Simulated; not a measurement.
# Bands by layer and vacuum level of monolayer T-SnS2, part 3 of 3

Wanted: the bands by layer, the work function or ionisation potential, and valence spectra of monolayer T-SnS2.

DFT, PBEsol, plane-wave PAW, default files, scalar-relativistic (the session's first sound run).

So far, gap on the k-mesh (eV): step 3 (relaxing the atoms) 1.54; step 4 (layer-resolved bands, DOS and potential) 1.54.

### Step 5. With spin–orbit coupling

This step: DFT, PBEsol, plane-wave PAW, default files, with spin-orbit coupling.

Spin–orbit coupling splits and shifts levels of heavy atoms, so the bands are solved again with spinors.

File input.yaml:

```yaml
crystal:
  lattice:
    - [3.6389999998, 0.0, 0.0]
    - [-1.8194999999, 3.1514664442, 0.0]
    - [0.0, 0.0, 17.934]
  atoms:
    - { symbol: S, position: [0.3333333333, 0.6666666667, 0.5821277096] }
    - { symbol: Sn, position: [0.0, 0.0, 0.5] }
    - { symbol: S, position: [0.6666666667, 0.3333333333, 0.4178722904] }
kpoints:
  mp_grid: { grid: [12, 12, 1] }
  band_path:
    path:
      - [0.3333333333333, 0.3333333333333, 0.0]
      - [0.0, 0.0, 0.0]
      - [0.5, 0.0, 0.0]
      - [0.3333333333333, 0.3333333333333, 0.0]
    npoints: 20
scf:
  occupations: { method: fermi_dirac, width: 0.02 }
  n_extra_bands: 16
hamiltonian:
  xc: pbesol
  pseudopotentials: { kind: paw_fr }
output:
  forces: true
  write_potential: true
  volumetric_format: []
  fatbands: true
magnetization:
  noncollinear: true
  spin_orbit: true
```

On the command line:

```sh
$ dft run input.yaml --threads 4 --pin off --max-ram 10240MiB --backend cpu --events-out ev --progress --plain --runs-dir out
```

Numbers of over 12 decimals in the logs are rounded to 6 here.

What it wrote:

```text
[...]
non-collinear run that drives no moment, with spin-orbit: no starting moment large enough to seed its density (crystal.atoms[].spin), no starting occupations that ask for one, no magnetisation constraint and no magnetic field, so the semilocal B_xc is pinned to zero
Crystal: 3 atoms, lattice volume = 205.670 Å³
Basis set: ecut = 420 eV, 3923 PW (Γ), exchange–correlation on 50×50×240 points (8 copies of the dense FFT grid, shifted against one another)
Bands: 42, of which v1, the nominal top of the filled ones, is band 26 counted from 1 (25 counted from 0)
Symmetry: 12 space group operations + 12 with time reversal
[...]
k-points: 19 of 144
Projection manifold: j_resolved (fully-relativistic pseudo-atomic orbitals)
[...]
SCF iter   1: F=—  HF=-7723.371725 eV  |F-HF|=—  |Δ(HF+E_count)|=         —  Δρ=2.30e-2  dr2=1.49e0  dr2_m=0.00e0 (ungated)  ethr=3.10e-3  |M|=0.00e0 ∫|m|=0.00e0 μB  |m|>n=0.0e0 m-floor=0.0e0 τ_xc=0.0e0  β_m=0.30  ⟨swp⟩=10.4  Hψ=2660  notcnv=0  defer=82
[...]
SCF iter   8: F=-7722.903278 eV  HF=-7722.903278 eV  |F-HF|=1.33e-8  |Δ(HF+E_count)|=   2.77e-8  Δρ=3.10e-6  dr2=1.28e-8  dr2_m=0.00e0 (ungated)  ethr=3.85e-10  |M|=0.00e0 ∫|m|=0.00e0 μB  |m|>n=0.0e0 m-floor=0.0e0 τ_xc=0.0e0  ⟨swp⟩=22.5  Hψ=3984  notcnv=0
SCF 1 converged in 8 iterations: F = -7722.903278 eV  dr2 = 1.28e-8
[...]
SCF converged after 8 iterations
Magnetization: |M| = 0.0000 μB,  M = (+0.0000, +0.0000, +0.0000) μB
Absolute magnetization: 0.0000 μB (∫|m|)
  site 0: m = (+0.0000, +0.0000, +0.0000) μB, |m| = 0.0000 μB  (R = 1.06 Å)
  site 1: m = (+0.0000, +0.0000, +0.0000) μB, |m| = 0.0000 μB  (R = 1.06 Å)
  site 2: m = (+0.0000, +0.0000, +0.0000) μB, |m| = 0.0000 μB  (R = 1.06 Å)
Free energy (F): -7722.903278 eV
[...]
Internal energy: -7722.903278 eV  (E = F + TS)
E sigma→0 (E₀):  -7722.903278 eV
Fermi energy:    -1.662272 eV
[...]
--- Forces (eV/Å), atoms counted from 1 ---
  atom   1  S      0.00000000     0.00000000     0.03779490
  atom   2  Sn     0.00000000     0.00000000     0.00000000
  atom   3  S      0.00000000    -0.00000000    -0.03779490
  max |Σ_I F_I| component: 5.18e-31 eV/Å
--- Band table (eV; the first three rows and the last of 19) ---
  k-point 0: bands = [... 22 lower, -2.5570, -2.5570, -2.5114, -2.5114, 0.0550, 0.0550, 1.2752, 1.2752, ... 12 higher]
  k-point 1: bands = [... 22 lower, -2.8454, -2.8454, -2.4621, -2.4621, 0.3667, 0.3667, 1.6877, 1.6877, ... 12 higher]
  k-point 2: bands = [... 22 lower, -3.2104, -3.2104, -2.4458, -2.4458, 0.5692, 0.5692, 2.1609, 2.1609, ... 12 higher]
  k-point 18: bands = [... 22 lower, -3.1390, -3.1390, -3.1290, -3.1290, 0.2589, 0.2589, 3.5516, 3.5516, ... 12 higher]
```

Run time: 21 s. Hardware: 4 threads of Intel Xeon Platinum 8559C (Emerald Rapids), shared host; peak memory 1.1 GiB; 79 s of CPU time.

Numbers from this step:

* free energy: -7722.9033 eV
* Fermi energy: -1.662 eV
* gap on the k-mesh: 1.545 eV
* gap on the path: 1.54 eV
* least direct gap on the path: 1.814 eV
* valence top on path: 0.0053 eV
* ionisation potential, upper face: 6.751 eV
* upper vacuum level less the lowest empty level (Kohn–Sham affinity): 5.205 eV
* ionisation potential, lower face: 6.751 eV

The electronic bands at the labelled points (eV, zero at the valence-band maximum; v1 is the highest filled band, c1 the lowest empty one):

| point | v4 | v3 | v2 | v1 | c1 | c2 |
| --- | --- | --- | --- | --- | --- | --- |
| K | -0.69 | -0.69 | -0.68 | -0.68 | 2.71 | 2.71 |
| halfway | -0.86 | -0.86 | -0.36 | -0.36 | 2.95 | 2.95 |
| Γ | -0.11 | -0.11 | -0.07 | -0.07 | 2.50 | 2.50 |
| halfway | -0.65 | -0.65 | -0.07 | -0.07 | 2.61 | 2.61 |
| M | -0.54 | -0.54 | -0.27 | -0.27 | 1.54 | 1.54 |
| halfway | -0.77 | -0.77 | -0.50 | -0.50 | 2.35 | 2.35 |
| K | -0.69 | -0.69 | -0.68 | -0.68 | 2.71 | 2.71 |

Side by side:

```
                                                                quantity  this run  base run  difference
                                   ionisation potential, upper face (eV)    6.7507    6.7533    -0.00260
upper vacuum level less the lowest empty level (Kohn–Sham affinity) (eV)    5.2054    5.2114    -0.00600
                                                  gap on the k-mesh (eV)    1.5453    1.5420     0.00338
```

The path shows an indirect gap of 1.54 eV (valence top between Γ and M, conduction bottom at M). The least direct gap is 1.81 eV.

### Step 6. Outcome

```
ionisation potential          : 6.75 eV
electron affinity (Kohn–Sham) : 5.21 eV
```

The valence top of monolayer T-SnS2 lies 6.75 eV below the vacuum and the lowest empty level 5.21 eV without spin–orbit coupling (6.75 and 5.21 eV with it). The gap on the path is indirect, from a point between Γ and M to M; with spin–orbit coupling it is indirect, from a point between Γ and M to M, 1.54 eV. The scalar-relativistic gap is 0.17 eV wider than in the crystal as given, the usual direction, since the bands that disperse along the stacking narrow in few sheets; relaxation of the sheet may add to it. At 21.2 eV the valence spectrum has its highest listed peaks within 9.55 eV at 0.5 eV (S 3p) and 2.2 eV (S 3p). At 1486.7 eV the valence spectrum has its highest listed peaks within 13 eV at 0.5 eV (S 3p), 2.2 eV (S 3p), 3.9 eV (mixed, S 3p leading), 6.6 eV (mixed, Sn 5s leading) and 11.2 eV (S 3s), and the deeper Sn 4d line at 20.7 eV is higher still (without the spin–orbit splitting that a measurement shows). The shell named is the one with most of the intensity, cross sections included, not always the one with most states there. With spin-orbit coupling on, the ionisation potential stays within 0.02 eV. The in-plane lattice is the parent's, not this functional's own, and band edges are sensitive to such strain. Semilocal functionals put filled localised shells such as Sn 4d too near the top of the filled states. The affinity uses the Kohn–Sham gap, which is too small, so the true affinity is lower and the true ionisation potential usually higher.

[Logs are printed without paths, hosts, clocks, repeated set-up lines and the standing remarks that a program may print on its own settings, such as how far it seeks lower states.]

[Hosts, paths, dates, database ids (printed as entryN), source tags and the programs' standing remarks are cut or masked in the printed files.]

[Maps of the electrostatic potential energy from the program leave out the sawtooth potential of an applied field or a dipole correction, so their vacuum need not be flat; work functions include it.]
